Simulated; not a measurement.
**How many bands does the GW gap of GaS (P6_3/mmc) need?**

Wanted: a G0W0 gap for GaS (P6_3/mmc) that is converged in bands and cutoff, or an estimate of the limit.

Calculated with an electronic-structure code; G0W0 on PBE, plane waves, PAW.

## (1) Set-up

It takes space group P6_3/mmc (No. 194, hexagonal). The conventional cell has a = 3.585 Å, b = 3.585 Å, c = 15.500 Å, α = 90.00°, β = 90.00°, γ = 120.00°. Nearest to Ga lie 3 S at 2.34 Å and 1 Ga at 2.48 Å. Nearest to S lie 3 Ga at 2.34 Å. Farther neighbours and most contacts between anions are not listed.

The cell and positions come from the Crystallography Open Database and are kept as given unless a step says otherwise. The default PAW set here is soft_2. Its files were made with PBE.

## (2) 210 empty bands, screening to 66 eV

Now the one-shot GW correction: screening in the RPA, then the self-energy of the levels asked for.

Contents of input.yaml:

```yaml
crystal:
  lattice:
    - [3.585, 0.0, 0.0]
    - [-1.7925, 3.1047010726, 0.0]
    - [0.0, 0.0, 15.5]
  atoms:
    - { symbol: Ga, position: [0.3333333333, 0.6666666667, 0.17] }
    - { symbol: Ga, position: [0.6666666667, 0.3333333333, 0.67] }
    - { symbol: Ga, position: [0.3333333333, 0.6666666667, 0.33] }
    - { symbol: Ga, position: [0.6666666667, 0.3333333333, 0.83] }
    - { symbol: S, position: [0.3333333333, 0.6666666667, 0.6] }
    - { symbol: S, position: [0.6666666667, 0.3333333333, 0.1] }
    - { symbol: S, position: [0.3333333333, 0.6666666667, 0.9] }
    - { symbol: S, position: [0.6666666667, 0.3333333333, 0.4] }
kpoints:
  mp_grid: { grid: [6, 6, 2] }
hamiltonian:
  xc: pbe
scf:
  occupations: { method: fixed }
gw:
  n_empty_bands: 210
  ecut_chi: 66
  qp_bands: [v2, c2]
  qp_kpoints: band_edges
  screening: { model: contour_deformation }
```

Launch:

```bash
$ dft run input.yaml --threads 3 --pin off --max-ram 64512MiB --backend cuda --events-out ev --progress --plain --runs-dir out --devices 1 --max-vram 24GiB  # rebuilt from the run's record
```

Numbers of over 12 decimals in the logs are rounded to 6 here.

The program printed:

```text
GPUs: using 1 of 1 available (devices: 1).
Engine: dft, x86_64-unknown-linux-gnu
Pseudopotentials: kind: paw
Pseudopotential: Ga, paw, valence charge 13, recommended cutoff 420 eV (normal), Ga.paw
Pseudopotential: S, paw, valence charge 6, recommended cutoff 420 eV (normal), S.paw
Functional definition: PBE
  parameter kappa = 0.804
  parameter beta = 0.066725
  exchange = pbe_x(kappa = kappa, mu = beta*pi^2/3)
  correlation = pbe_c(beta = beta)
device memory: the entry about to start is reckoned to put 2.5 GiB on a device that reports 69.2 GiB free (of which the cap on the GPU budget leaves the run 24.0 GiB)
GPU FFT provider: cuFFT
GPU libraries: cuBLAS 13.8.2, cuFFT 12.4.0, cuSOLVER 12.3.4
Crystal: 8 atoms, lattice volume = 172.520 Å³
Basis set: ecut = 420 eV, 3333 PW (Γ)
Bands: 46, of which v1, the nominal top of the filled ones, is band 38 counted from 1 (37 counted from 0)
Symmetry: 24 space group operations
Space group: P63/mmc (ITA 194), of the structure as read, at distance tolerance 5.6e-5 Å
k-points: 14 of 72
Non-local potential: Ga, projectors of the file, l = 0: 2, l = 1: 2, l = 2: 3, l = 3: 1
Non-local potential: S, projectors of the file, l = 0: 2, l = 1: 2, l = 2: 2
PAW form: soft (Blöchl's): semilocal exchange-correlation on the pseudo side does not see the compensation charge
PAW one-centre angular grid: Ga, 590 points (default); XC on 64 Gauss nodes
PAW one-centre angular grid: S, 110 points (default); XC on 64 Gauss nodes
Initial density: superposition of atomic densities (neutral atoms: chi_scale 0, normalization atom), corrected by the library's trained network
Initial wavefunctions: pseudopotential atomic-orbital guess
GPU buffer pool allocated for 62208 grid points (all kernels)
GPU transforms: local potential and band sums: pruned to the plane-wave sphere, on 24×24×108
Functional: x = pbe(κ = 0.804, μ = 0.219515), c = pbe(β = 0.066725)
SCF iter   1: F=—  HF=-18745.454838 eV  |F-HF|=—  |Δ(HF+E_count)|=         —  Δρ=1.20e-3  dr2=2.10e-3  ethr=1.77e-3  ⟨swp⟩=4.6  Hψ=2102  notcnv=0  defer=70
preconditioner: auto → Resta (q_TF=auto, 2.380 Å⁻¹)  ε∞=4.0  [insulator: Δε(μ)=1.568 eV  Ē_g=14.161 eV  n_scr=52 (ndim 8)  ℏωp=24.6 eV  f_vac=0.035  ε∞_Penn≈4.0]
SCF iter   2: F=—  HF=-18745.454815 eV  |F-HF|=—  |Δ(HF+E_count)|=   2.31e-5  Δρ=6.25e-4  dr2=4.76e-4  ethr=2.76e-6  ⟨swp⟩=2.1  Hψ=1317  notcnv=0  defer=84
SCF iter   3: F=—  HF=-18745.455231 eV  |F-HF|=—  |Δ(HF+E_count)|=   4.16e-4  Δρ=2.02e-4  dr2=4.98e-5  ethr=6.26e-7  ⟨swp⟩=2.0  Hψ=1149  notcnv=0  defer=84
SCF iter   4: F=—  HF=-18745.455239 eV  |F-HF|=—  |Δ(HF+E_count)|=   7.54e-6  Δρ=7.14e-5  dr2=6.83e-6  ethr=6.55e-8  ⟨swp⟩=2.0  Hψ=1123  notcnv=0  defer=56
SCF iter   5: F=—  HF=-18745.455247 eV  |F-HF|=—  |Δ(HF+E_count)|=   7.89e-6  Δρ=2.30e-5  dr2=1.12e-6  ethr=8.99e-9  ⟨swp⟩=3.0  Hψ=1155  notcnv=0  defer=56
SCF iter   6: F=-18745.455248 eV  HF=-18745.455248 eV  |F-HF|=1.19e-7  |Δ(HF+E_count)|=   1.83e-6  Δρ=6.23e-6  dr2=8.73e-8  ethr=1.32e-10  ⟨swp⟩=7.9  Hψ=2454  notcnv=0
SCF 1 converged in 6 iterations: F = -18745.455248 eV  dr2 = 8.73e-8
  greatest PAW one-centre occupation: 0.995 electrons in one spin orbital (limit 2), on the Ga atom at site 3 (counted from 0), in its partial waves of l = 2
device memory: the entry about to start is reckoned to put 3.1 GiB (of the 3.2 GiB reckoned in all, the device holds 0.1 GiB already) on a device that reports 69.1 GiB free (of which the cap on the GPU budget leaves the run 24.0 GiB)
NSCF: frozen V_eff on 14 k-points
the band table was solved once the SCF had ended and its energy, with any forces and stress, was formed, with the checks that follow a solve (2394 applications of the Hamiltonian). They found nothing against the state; the energy, forces and stress were not computed again (output.eigenvalues in the input reference)
device memory: the entry about to start is reckoned to put 4.3 GiB on a device that reports 69.1 GiB free (of which the cap on the GPU budget leaves the run 24.0 GiB)
NSCF: frozen V_eff on 14 k-points
G₀W₀ screening: q 1/14
[... further progress lines ...]
SCF converged after 6 iterations
Free energy (F): -18745.455248 eV
Harris-Foulkes:  -18745.455248 eV  (|F-HF|=1.19e-7)
Internal energy: -18745.455248 eV  (E = F + TS)
E sigma→0 (E₀):  -18745.455248 eV
Fermi energy:    6.352174 eV
--- Per-component energies (eV) ---
  E_band       = -315.405779
  E_kinetic    = 888.952545
  E_local      = -9992.036577  (includes V_loc(G=0)·N_el)
  E_nonlocal   = 1815.495738
  E_hartree    = 4610.451531
  E_xc         = -663.677793
  E_vxc        = -580.207162  (∫ρ·V_xc dr)
  E_paw        = -10358.867469  (= ΣΔE_a)
  E_vpaw       = -1668.509958  (= ΣTr[D̂ρ^β])
  E_aug_tail   = -0.000440  (compensation charges beyond the density's cutoff)
  E_ewald      = -5045.772784
  E_smearing   = -0.000000  (= −TS)
  E_closure    = -0.000000  (closes the sum)
  Σ components = -18745.455248   (vs F -18745.455248, Δ=0.00e0)
--- Band table (eV; the first three rows and the last of 14) ---
  k-point 0: bands = [... 34 lower, 4.9021, 4.9269, 4.9269, 6.3522, 7.9957, 8.6947, 9.1915, 9.4005, ... 4 higher]
  k-point 1: bands = [... 34 lower, 4.8968, 4.8968, 5.6258, 5.6258, 8.4362, 8.4362, 9.2779, 9.2779, ... 4 higher]
  k-point 2: bands = [... 34 lower, 4.4525, 4.5880, 5.2769, 6.1373, 9.0819, 9.3544, 9.4471, 9.7249, ... 4 higher]
  k-point 13: bands = [... 34 lower, 3.8033, 3.8033, 4.5171, 4.5171, 8.3517, 8.3517, 9.4114, 9.4114, ... 4 higher]
--- G₀W₀: contour deformation, 6 samples at zero and on the imaginary axis and 1 off it, 72 q-points, 210 empty bands' worth ---
  eigenvalues of the whole cell's RPA ε∞ on this k-mesh (on a slab, of 1 + 4πα/V) = 5.3298, 6.8581, 6.8581; static W/v taken at q = 0 is 0.149743
  bands read: the sum over 248 bands ends inside a degenerate multiplet in 1 slot, whose members it reads at an even weight; the widest, k=0: bands 248 to 249 (counted from 1) at 1/2 each
  gw.qp_kpoints: band_edges: 11 of 14 stored k-points solved, in 1 pass; an edge of the gap read off the rows below is read off those points alone
    valence top: of the k-points left out ik 9 came nearest to being solved in a further pass, in band 37 (counted from 1, as in the quasiparticle table): it holds the edge there only if its correction is more favourable than any solved in that band by at least 0.833 eV; those differ by 0.204 eV
    conduction bottom: of the k-points left out ik 10 came nearest to being solved in a further pass, in band 39 (counted from 1, as in the quasiparticle table): it holds the edge there only if its correction is more favourable than any solved in that band by at least 0.667 eV; those differ by 0.604 eV
    ik  band        ε_KS         Σx   Σc(E_QP)       V_xc       Z   E_QP_lin       E_QP  E_QP is
     0    37      4.9269   -19.2720     2.3010   -16.6147  0.7618     4.5690     4.5707  root
     0    38      6.3522   -17.5461     1.6778   -15.5215  0.7686     6.0042     6.0054  root
     0    39      7.9957   -10.4477    -3.5630   -14.7564  0.7919     8.7469     8.7413  root
     0    40      8.6947   -10.5467    -3.7399   -15.0891  0.7828     9.5052     9.4971  root
     1    37      5.6258   -16.7470     1.7056   -14.6354  0.7666     5.2177     5.2198  root
     1    38      5.6258   -16.7470     1.7056   -14.6354  0.7666     5.2177     5.2198  root
     1    39      8.4362   -10.8221    -3.5588   -15.1455  0.7854     9.2074     9.2009  root
     1    40      8.4362   -10.8221    -3.5588   -15.1455  0.7854     9.2074     9.2009  root
     2    37      5.2769   -16.4010     1.9057   -13.9937  0.7653     4.7716     4.7753  root
     2    38      6.1373   -17.4548     1.7542   -15.3321  0.7679     5.7673     5.7688  root
     2    39      9.0819   -10.7743    -3.7622   -15.3865  0.7796     9.9415     9.9319  root
     2    40      9.3544   -10.7222    -3.8826   -15.4991  0.7746    10.2608    10.2488  root
     3    37      5.7691   -17.1035     1.8255   -14.8602  0.7667     5.3492     5.3513  root
     3    38      5.7691   -17.1035     1.8255   -14.8602  0.7667     5.3492     5.3513  root
     3    39      9.2041   -10.5616    -3.8033   -15.2105  0.7785    10.0595    10.0496  root
     3    40      9.2041   -10.5616    -3.8033   -15.2105  0.7785    10.0595    10.0496  root
     4    37      5.1575   -16.5467     1.8910   -14.1979  0.7642     4.6966     4.6997  root
     4    38      5.2506   -16.7326     1.8715   -14.3899  0.7662     4.7764     4.7794  root
     4    39      8.1754    -7.4846    -3.5429   -11.4029  0.7974     8.5523     8.5507  root
     4    40      8.6183    -9.5794    -3.6450   -13.9890  0.7872     9.3898     9.3829  root
     5    37      5.2174   -16.6917     1.8896   -14.3433  0.7649     4.7557     4.7586  root
     5    38      5.2174   -16.6917     1.8896   -14.3433  0.7649     4.7557     4.7586  root
     5    39      8.4153    -7.8626    -3.5758   -11.8637  0.7938     8.8426     8.8405  root
     5    40      8.4153    -7.8626    -3.5758   -11.8637  0.7938     8.8426     8.8405  root
[...]
12    37      4.3999   -16.0174     1.8983   -13.5868  0.7661     3.8633     3.8675  root
    12    38      4.3999   -16.0174     1.8983   -13.5868  0.7661     3.8633     3.8675  root
    12    39      8.1238    -6.9463    -3.3754   -10.5675  0.7962     8.3702     8.3696  root
    12    40      8.6495    -7.6855    -3.4982   -11.4920  0.7883     8.9590     8.9578  root
    13    37      4.5171   -16.6499     2.0542   -14.0947  0.7621     4.0122     4.0161  root
    13    38      4.5171   -16.6499     2.0542   -14.0947  0.7621     4.0122     4.0161  root
    13    39      8.3517    -7.2154    -3.4280   -10.9147  0.7932     8.6238     8.6230  root
    13    40      8.3517    -7.2154    -3.4280   -10.9147  0.7932     8.6238     8.6230  root
```

Run time: 16 s. Hardware: 1 × NVIDIA H100 80GB HBM3 (shared by 3 runs) with 3 threads of AMD EPYC 7R13 (Zen 3), shared host; peak memory 1.4 GiB; 27 s of CPU time.

In the SCF lines HF is the Harris–Foulkes energy and dr2 the Hartree energy of the density residual, in eV; the loop may stop once dr2 is under the threshold and the program's other checks hold. Hψ counts applications of the Hamiltonian.

This step gave:

* bands summed: 248
* RPA ε∞ on this mesh (eigenvalues): 5.330, 6.858, 6.858
* plane waves in the screening matrix: 219
* q-points in the mesh: 72
* G0W0 gap on the mesh: 2.243 eV
* k of the valence top: 0, 0, 0
* k of the conduction bottom: 0, -0.5, 0
* starting gap on the mesh: 1.576 eV
* Z at the valence top: 0.7686
* Z at the conduction bottom: 0.7955
* least direct G0W0 gap on the computed points: 2.736 eV

The gap on the mesh goes from 1.58 eV to 2.24 eV, a correction of +0.67 eV. Between the two edge states, bare exchange in place of the xc potential would open the gap by 5.72 eV, and correlation takes back 5.06 eV.

## (3) 594 empty bands, screening to 132 eV

Bands and screening cutoff are moved together, since each hides the error of the other.

Changes to input.yaml since step 2:

```diff
@@ -21,4 +21,4 @@
 gw:
-  n_empty_bands: 210
-  ecut_chi: 66
+  n_empty_bands: 594
+  ecut_chi: 132
   qp_bands: [v2, c2]
```

The program printed:

```text
GPUs: using 1 of 1 available (devices: 1).
[...]
GPU FFT provider: cuFFT
GPU libraries: cuBLAS 13.8.2, cuFFT 12.4.0, cuSOLVER 12.3.4
Crystal: 8 atoms, lattice volume = 172.520 Å³
Basis set: ecut = 420 eV, 3333 PW (Γ)
Bands: 46, of which v1, the nominal top of the filled ones, is band 38 counted from 1 (37 counted from 0)
Symmetry: 24 space group operations
[...]
k-points: 14 of 72
[...]
GPU buffer pool allocated for 62208 grid points (all kernels)
[...]
SCF iter   1: F=—  HF=-18745.454838 eV  |F-HF|=—  |Δ(HF+E_count)|=         —  Δρ=1.20e-3  dr2=2.10e-3  ethr=1.77e-3  ⟨swp⟩=4.6  Hψ=2102  notcnv=0  defer=70
[...]
SCF iter   6: F=-18745.455248 eV  HF=-18745.455248 eV  |F-HF|=1.19e-7  |Δ(HF+E_count)|=   1.83e-6  Δρ=6.23e-6  dr2=8.73e-8  ethr=1.32e-10  ⟨swp⟩=7.9  Hψ=2454  notcnv=0
SCF 1 converged in 6 iterations: F = -18745.455248 eV  dr2 = 8.73e-8
[...]
NSCF: frozen V_eff on 14 k-points
[...]
G₀W₀ screening: q 1/14
[... further progress lines ...]
SCF converged after 6 iterations
Free energy (F): -18745.455248 eV
[...]
Internal energy: -18745.455248 eV  (E = F + TS)
E sigma→0 (E₀):  -18745.455248 eV
Fermi energy:    6.352174 eV
[...]
--- Band table (eV; the first three rows and the last of 14) ---
  k-point 0: bands = [... 34 lower, 4.9021, 4.9269, 4.9269, 6.3522, 7.9957, 8.6947, 9.1915, 9.4005, ... 4 higher]
  k-point 1: bands = [... 34 lower, 4.8968, 4.8968, 5.6258, 5.6258, 8.4362, 8.4362, 9.2779, 9.2779, ... 4 higher]
  k-point 2: bands = [... 34 lower, 4.4525, 4.5880, 5.2769, 6.1373, 9.0819, 9.3544, 9.4471, 9.7249, ... 4 higher]
  k-point 13: bands = [... 34 lower, 3.8033, 3.8033, 4.5171, 4.5171, 8.3517, 8.3517, 9.4114, 9.4114, ... 4 higher]
[...]
0    37      4.9269   -19.2720     1.9638   -16.6147  0.7573     4.2268     4.2335  root
     0    38      6.3522   -17.5461     1.3457   -15.5215  0.7647     5.6684     5.6733  root
     0    39      7.9957   -10.4477    -3.9076   -14.7564  0.7894     8.3982     8.3967  root
     0    40      8.6947   -10.5467    -4.0873   -15.0891  0.7800     9.1521     9.1497  root
     1    37      5.6258   -16.7470     1.4078   -14.6354  0.7634     4.9153     4.9220  root
     1    38      5.6258   -16.7470     1.4078   -14.6354  0.7634     4.9153     4.9220  root
     1    39      8.4362   -10.8221    -3.9116   -15.1455  0.7825     8.8498     8.8481  root
     1    40      8.4362   -10.8221    -3.9116   -15.1455  0.7825     8.8498     8.8481  root
[...]
13    37      4.5171   -16.6499     1.7590   -14.0947  0.7601     3.7107     3.7209  root
    13    38      4.5171   -16.6499     1.7590   -14.0947  0.7601     3.7107     3.7209  root
    13    39      8.3517    -7.2154    -3.5851   -10.9147  0.7923     8.4660     8.4658  root
    13    40      8.3517    -7.2154    -3.5851   -10.9147  0.7923     8.4660     8.4658  root
```

The job ended after 39 s (1 × NVIDIA H100 80GB HBM3 (shared by 3 runs) with 3 threads; peak memory 2.5 GiB).

Numbers from this step:

```yaml
bands_summed: 632
rpa_eps_infinity_on_this_mesh_eigenvalues: 5.327, 6.817, 6.817
plane_waves_in_the_screening_matrix: 611
q_points_in_the_mesh: 72
g0w0_gap_on_the_mesh: 2.393 eV
k_of_the_valence_top: 0, 0, 0
k_of_the_conduction_bottom: 0, -0.5, 0
starting_gap_on_the_mesh: 1.576 eV
z_at_the_valence_top: 0.7647
z_at_the_conduction_bottom: 0.7943
least_direct_g0w0_gap_on_the_computed_points: 2.723 eV
```

Against the run with 6×6×2 mesh, 210 empty bands, screening to 66 eV, the gap moves by +0.15 eV.

## (4) 1278 empty bands, screening to 220 eV

Changes to input.yaml since step 3:

```diff
@@ -21,4 +21,4 @@
 gw:
-  n_empty_bands: 594
-  ecut_chi: 132
+  n_empty_bands: 1278
+  ecut_chi: 220.0
   qp_bands: [v2, c2]
```

The program printed:

```text
GPUs: using 1 of 1 available (devices: 1).
[...]
GPU FFT provider: cuFFT
GPU libraries: cuBLAS 13.8.2, cuFFT 12.4.0, cuSOLVER 12.3.4
Crystal: 8 atoms, lattice volume = 172.520 Å³
Basis set: ecut = 420 eV, 3333 PW (Γ)
Bands: 46, of which v1, the nominal top of the filled ones, is band 38 counted from 1 (37 counted from 0)
Symmetry: 24 space group operations
[...]
k-points: 14 of 72
[...]
1    40      8.4362   -10.8221    -4.1219   -15.1455  0.7818     8.6382     8.6378  root
[...]
13    37      4.5171   -16.6499     1.6206   -14.0947  0.7597     3.5682     3.5826  root
    13    38      4.5171   -16.6499     1.6206   -14.0947  0.7597     3.5682     3.5826  root
    13    39      8.3517    -7.2154    -3.6547   -10.9147  0.7921     8.3962     8.3962  root
    13    40      8.3517    -7.2154    -3.6547   -10.9147  0.7921     8.3962     8.3962  root
[key lines of the parts left out:]
SCF converged after 6 iterations
Free energy (F): -18745.455248 eV
Fermi energy:    6.352174 eV
```

The job ended after 85 s (1 × NVIDIA H100 80GB HBM3 (shared by 3 runs) with 3 threads; peak memory 5.7 GiB; 2.8 min of CPU time).

Numbers from this step:

* bands summed: 1316
* RPA ε∞ on this mesh (eigenvalues): 5.329, 6.815, 6.815
* plane waves in the screening matrix: 1327
* G0W0 gap on the mesh: 2.458 eV
* k of the valence top: 0, 0, 0
* k of the conduction bottom: 0, -0.5, 0
* starting gap on the mesh: 1.576 eV
* least direct G0W0 gap on the computed points: 2.663 eV

Against the run with 6×6×2 mesh, 594 empty bands, screening to 132 eV, the gap moves by +0.07 eV.

[end of part 1 of 2]

[Paths, hosts, dates, memory and timing lines, banners, echoed tables and standing remarks are left out of the program output.]

[Logs are printed without paths, hosts, clocks, repeated set-up lines and the standing remarks that a program may print on its own settings, such as how far it seeks lower states.]

[Runs of the session that timed out or met a known fault of the program may be left out.]

[Cells called generated may have been cut or substituted from an entry of the Crystallography Open Database or the Materials Project.]

[Hosts, paths, dates, database ids (printed as entryN), source tags and the programs' standing remarks are cut or masked in the printed files.]
